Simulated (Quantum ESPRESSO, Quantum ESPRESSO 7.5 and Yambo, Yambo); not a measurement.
## Quasiparticle gap of AlP (F-43m) in Yambo

How does a plane-wave GW calculation on AlP (F-43m) run from the first input to the gap?

Calculated with Quantum ESPRESSO 7.5 and Yambo 5.3.0; PBE and many-body steps on it, plane waves.

Report form: the programs' logs are mostly left out.

**1. Starting point**

Symmetry: F-43m, No. 216, cubic system. Conventional cell: a = 5.473 Å, b = 5.473 Å, c = 5.473 Å, α = 90.00°, β = 90.00°, γ = 90.00°. Nearest to Al lie 4 P at 2.37 Å. P has 4 Al at 2.37 Å nearest. Farther neighbours are not listed.

The cell and positions are those that the Materials Project relaxed with its own functionals (PBE, PBE+U or r2SCAN), kept fixed.

**2. Ground state**

This step: Quantum ESPRESSO 7.5; DFT, PBE, plane waves, norm-conserving pseudopotentials.

The ground-state density comes first.

Contents of pw.in:

```
&control
  calculation = 'scf'
  prefix = 'x'
  outdir = 'o'
  pseudo_dir = 'pseudo'
/
&system
  ibrav = 0
  nat = 2
  ntyp = 2
  ecutwfc = 36.0
  nbnd = 9
  force_symmorphic = .true.
/
&electrons
  conv_thr = 1e-10
  electron_maxstep = 80
  mixing_beta = 0.5
/
ATOMIC_SPECIES
  Al 26.982 Al.upf
  P 30.974 P.upf
CELL_PARAMETERS angstrom
  -0.0000000000 2.7364837130 2.7364837130
  2.7364837130 -0.0000000000 2.7364837130
  2.7364837130 2.7364837130 -0.0000000000
ATOMIC_POSITIONS crystal
  Al 0.0000000000 0.0000000000 0.0000000000
  P 0.7500000000 0.7500000000 0.7500000000
K_POINTS automatic
  6 6 6 0 0 0
```

Command:

```sh
> OMP_NUM_THREADS=1 mpirun -n 4 pw.x -nk 4 -in pw.in > pw.out
```

Wall time 1.5 s (4 MPI ranks of Arm Neoverse V1, shared host); peak memory 0.05 GiB; 5.6 s of CPU time.

This step gave:

```yaml
total_energy: -252.7483 eV
gap: 1.587 eV
k_of_the_valence_top: 0, 0, 0
k_of_the_conduction_bottom: 0, -0.5, -0.5
least_direct_gap: 3.223 eV
```

The gap is indirect, with the least direct gap 1.64 eV higher.

**3. Bands along the symmetry lines**

The cheap functional maps the bands first; the places of the edges decide which points the dearer methods must see.

Contents of pw.in:

```
&control
  calculation = 'bands'
  prefix = 'x'
  outdir = 'o'
  pseudo_dir = 'pseudo'
/
&system
  ibrav = 0
  nat = 2
  ntyp = 2
  ecutwfc = 36.0
  nbnd = 10
  force_symmorphic = .true.
/
&electrons
  conv_thr = 1e-9
  electron_maxstep = 80
  diago_full_acc = .true.
  diago_thr_init = 5e-6
/
ATOMIC_SPECIES
  Al 26.982 Al.upf
  P 30.974 P.upf
CELL_PARAMETERS angstrom
  -0.0000000000 2.7364837130 2.7364837130
  2.7364837130 -0.0000000000 2.7364837130
  2.7364837130 2.7364837130 -0.0000000000
ATOMIC_POSITIONS crystal
  Al 0.0000000000 0.0000000000 0.0000000000
  P 0.7500000000 0.7500000000 0.7500000000
K_POINTS crystal
  50
  0.00000000 0.00000000 0.00000000 1
  -0.06250000 -0.06250000 0.00000000 1
  -0.12500000 -0.12500000 0.00000000 1
  -0.18750000 -0.18750000 0.00000000 1
  -0.25000000 -0.25000000 0.00000000 1
  -0.31250000 -0.31250000 0.00000000 1
  -0.37500000 -0.37500000 0.00000000 1
  -0.43750000 -0.43750000 0.00000000 1
  -0.50000000 -0.50000000 0.00000000 1
  -0.48437500 -0.48437500 0.03125000 1
  -0.46875000 -0.46875000 0.06250000 1
  -0.45312500 -0.45312500 0.09375000 1
  -0.43750000 -0.43750000 0.12500000 1
  -0.42187500 -0.42187500 0.15625000 1
  -0.40625000 -0.40625000 0.18750000 1
  -0.39062500 -0.39062500 0.21875000 1
  -0.37500000 -0.37500000 0.25000000 1
  -0.37500000 0.00000000 0.37500000 1
  -0.32812500 0.00000000 0.32812500 1
  -0.28125000 0.00000000 0.28125000 1
  -0.23437500 0.00000000 0.23437500 1
  -0.18750000 0.00000000 0.18750000 1
  -0.14062500 0.00000000 0.14062500 1
  -0.09375000 0.00000000 0.09375000 1
  -0.04687500 0.00000000 0.04687500 1
  0.00000000 0.00000000 0.00000000 1
  0.00000000 0.00000000 0.06250000 1
  0.00000000 0.00000000 0.12500000 1
  0.00000000 0.00000000 0.18750000 1
  0.00000000 0.00000000 0.25000000 1
  0.00000000 0.00000000 0.31250000 1
  0.00000000 0.00000000 0.37500000 1
  0.00000000 0.00000000 0.43750000 1
  0.00000000 0.00000000 0.50000000 1
  -0.06250000 -0.03125000 0.46875000 1
  -0.12500000 -0.06250000 0.43750000 1
  -0.18750000 -0.09375000 0.40625000 1
  -0.25000000 -0.12500000 0.37500000 1
  -0.31250000 -0.15625000 0.34375000 1
  -0.37500000 -0.18750000 0.31250000 1
  -0.43750000 -0.21875000 0.28125000 1
  -0.50000000 -0.25000000 0.25000000 1
  -0.50000000 -0.28125000 0.21875000 1
  -0.50000000 -0.31250000 0.18750000 1
  -0.50000000 -0.34375000 0.15625000 1
  -0.50000000 -0.37500000 0.12500000 1
  -0.50000000 -0.40625000 0.09375000 1
  -0.50000000 -0.43750000 0.06250000 1
  -0.50000000 -0.46875000 0.03125000 1
  -0.50000000 -0.50000000 0.00000000 1
```

The job ended after 1.8 s (4 MPI ranks; peak memory 0.05 GiB).

This step gave:

```
gap                        : 1.587 eV
k of the valence top       : 0, 0, 0
k of the conduction bottom : -0.5, -0.5, 0
least direct gap           : 3.223 eV
```

The gap is 1.587 eV, as in the run before at this level.

The electronic bands at the labelled points (eV, zero at the top of the highest filled band; v1 is the highest filled band, c1 the lowest empty one):

| point | v4 | v3 | v2 | v1 | c1 | c2 | c3 | c4 |
| --- | --- | --- | --- | --- | --- | --- | --- | --- |
| Γ | -11.47 | 0.00 | 0.00 | 0.00 | 3.22 | 4.55 | 4.55 | 4.55 |
| halfway | -10.59 | -2.89 | -1.28 | -1.28 | 2.86 | 4.07 | 7.05 | 7.05 |
| X | -9.15 | -5.28 | -2.09 | -2.09 | 1.59 | 2.47 | 10.99 | 10.99 |
| halfway | -9.14 | -5.20 | -2.66 | -2.00 | 1.96 | 3.20 | 9.91 | 10.24 |
| U | -9.18 | -5.00 | -3.39 | -1.72 | 2.44 | 5.10 | 8.42 | 8.69 |
| jump to K | -9.18 | -5.00 | -3.39 | -1.72 | 2.44 | 5.10 | 8.42 | 8.69 |
| halfway | -10.51 | -3.42 | -1.93 | -0.42 | 4.26 | 5.24 | 5.48 | 6.16 |
| Γ | -11.47 | 0.00 | 0.00 | 0.00 | 3.22 | 4.55 | 4.55 | 4.55 |
| halfway | -10.82 | -3.16 | -0.44 | -0.44 | 3.29 | 5.13 | 5.13 | 6.88 |
| L | -9.81 | -5.50 | -0.76 | -0.76 | 2.78 | 4.81 | 4.81 | 8.25 |
| halfway | -9.50 | -5.14 | -2.58 | -1.47 | 3.94 | 4.52 | 6.86 | 7.67 |
| W | -9.10 | -4.90 | -3.15 | -2.79 | 4.32 | 5.90 | 6.14 | 6.35 |
| halfway | -9.13 | -5.12 | -2.63 | -2.49 | 2.66 | 3.58 | 8.61 | 8.98 |
| X | -9.15 | -5.28 | -2.09 | -2.09 | 1.59 | 2.47 | 10.99 | 10.99 |

**4. Empty states on the mesh, 4×4×4 mesh, 174 bands**

The sums over transitions need many empty states on a uniform mesh; this step solves for them.

Contents of pw.in:

```
&control
  calculation = 'nscf'
  prefix = 'x'
  outdir = 'o'
  pseudo_dir = 'pseudo'
/
&system
  ibrav = 0
  nat = 2
  ntyp = 2
  ecutwfc = 36.0
  nbnd = 174
  force_symmorphic = .true.
/
&electrons
  conv_thr = 1e-9
  electron_maxstep = 80
  diago_full_acc = .true.
  diago_thr_init = 5e-6
/
ATOMIC_SPECIES
  Al 26.982 Al.upf
  P 30.974 P.upf
CELL_PARAMETERS angstrom
  -0.0000000000 2.7364837130 2.7364837130
  2.7364837130 -0.0000000000 2.7364837130
  2.7364837130 2.7364837130 -0.0000000000
ATOMIC_POSITIONS crystal
  Al 0.0000000000 0.0000000000 0.0000000000
  P 0.7500000000 0.7500000000 0.7500000000
K_POINTS automatic
  4 4 4 0 0 0
```

Run time: 4.7 s. Hardware: 4 MPI ranks; peak memory 0.24 GiB; 18 s of CPU time.

Numbers from this step:

```yaml
gap: 1.588 eV
k_of_the_valence_top: 0, 0, 0
k_of_the_conduction_bottom: 0, -0.5, -0.5
least_direct_gap: 3.223 eV
k_points_computed: 8
lowest_point_of_the_top_converged_band_above_the_valence_top: 137.8456 eV
```

On this mesh the gap is 1.588 eV.

**5. Conversion and set-up**

This step: Yambo 5.3.0; conversion and set-up on PBE, plane waves, norm-conserving pseudopotentials.

The states are converted to the many-body program's format and the q mesh is built.

Command:

```sh
> (cd o/x.save; p2y > p2y.log; mv SAVE ../..); yambo > setup.log
```

**6. Screening and self-energy, 4×4×4 mesh, 174 bands, screening to 210.9 eV**

G0W0 replaces the xc potential by the self-energy, built once from these orbitals. Only a window of levels is corrected, while the sums run over the empty bands that the input names.

This step: G0W0 on PBE, plane waves, norm-conserving pseudopotentials.

Contents of gw1.in:

```
HF_and_locXC
gw0
dyson
ppa
em1d
rim_cut
RandQpts= 1000000
RandGvec= 1 RL
EXXRLvcs= 36 Ry
VXCRLvcs= 144 Ry
Chimod= "HARTREE"
% BndsRnXp
 1 | 174 |
%
NGsBlkXp= 15.5 Ry
% LongDrXp
 1 | 1 | 1 |
%
% GbndRnge
 1 | 174 |
%
DysSolver= "n"
ExtendOut
PPAPntXp= 27.21138 eV
% QPkrange
 1 | 1 | 3 | 6 |
 7 | 7 | 3 | 6 |
%
```

Command:

```sh
> OMP_NUM_THREADS=1 mpirun -n 4 yambo -F gw1.in -J gw1 -C gw1 > gw1.log
```

This step gave:

| Quantity | Value |
| --- | --- |
| G0W0 gap on the points computed | 2.427 eV |
| starting gap on the mesh | 1.588 eV |
| k of the valence top | 0, 0, 0 |
| k of the conduction bottom | 0, -0.5, -0.5 |
| least direct G0W0 gap on the computed points | 4.153 eV |
| Z at the valence top | 0.7735 |
| Z at the conduction bottom | 0.8012 |

The gap on the mesh goes from 1.59 eV to 2.43 eV, a correction of +0.84 eV.

Limits: finite bands, cutoff and mesh; coarse k mesh. v1 is the top filled band, c1 the lowest empty one. The levels before and after the correction (eV, zero at the valence-band top of each column):

|  | conduction bottom | valence top |
| --- | --- | --- |
| Kohn-Sham | 1.59 | 0.00 |
| G0W0 | 2.43 | 0.00 |

|  | level | energy (eV) |
| --- | --- | --- |
| Kohn-Sham | Γ v2-v1 | 0.000 |
| Kohn-Sham | Γ c1 | 3.223 |
| Kohn-Sham | Γ c2 | 4.548 |
| Kohn-Sham | (0 -0.5 -0.5) v2-v1 | -2.091 |
| Kohn-Sham | (0 -0.5 -0.5) c1 | 1.587 |
| Kohn-Sham | (0 -0.5 -0.5) c2 | 2.472 |
| G0W0 | Γ v2-v1 | 0.000 |
| G0W0 | Γ c1 | 4.153 |
| G0W0 | Γ c2 | 5.563 |
| G0W0 | (0 -0.5 -0.5) v2-v1 | -2.187 |
| G0W0 | (0 -0.5 -0.5) c1 | 2.427 |
| G0W0 | (0 -0.5 -0.5) c2 | 3.434 |

**7. Where the time went**

Times are wall times on the hardware named with each run, good to a factor of about two.

| step | time | memory (GiB) |
| --- | --- | --- |
| ground state | 1.5 s | 0.05 |
| bands along the symmetry lines | 1.8 s | 0.05 |
| empty states on the mesh | 4.7 s | 0.24 |

**8. Summary of results**

| Property | Result |
| --- | --- |
| PBE gap | 1.59 eV, indirect |
| G0W0 gap on the mesh | 2.43 eV |
| GW settings | 4×4×4 mesh, 174 bands, screening to 210.9 eV, Godby-Needs plasmon pole |
| known limits | not at the basis limit; coarse k mesh |

G0W0 moves the gap on the mesh from 1.59 eV to 2.43 eV (+0.84 eV), with Z of 0.77 and 0.80 at the edges. Only 2 of the mesh's irreducible points were corrected, so a valley elsewhere could overtake. The dearest step here is «screening and self-energy». Bands and cutoff are finite, so the gap is not at the basis limit. The miss can reach some tenths of an eV and take either sign; the mesh is an error of its own. In the G0W0 run levels were corrected at 2 k points alone, so a gap called «on the mesh» is the least over those, and an edge elsewhere would be missed. The 4×4×4 mesh is coarse for this cell, which bears on the long-range parts of exchange and screening.

[Paths, hosts, dates, memory and timing lines, banners, echoed tables and standing remarks are left out of the program output.]

[Logs are printed without paths, hosts, clocks, repeated set-up lines and the standing remarks that a program may print on its own settings, such as how far it seeks lower states.]

[Runs of the session that timed out or met a known fault of the program may be left out.]

[Hosts, paths, dates, database ids (printed as entryN), source tags and the programs' standing remarks are cut or masked in the printed files.]
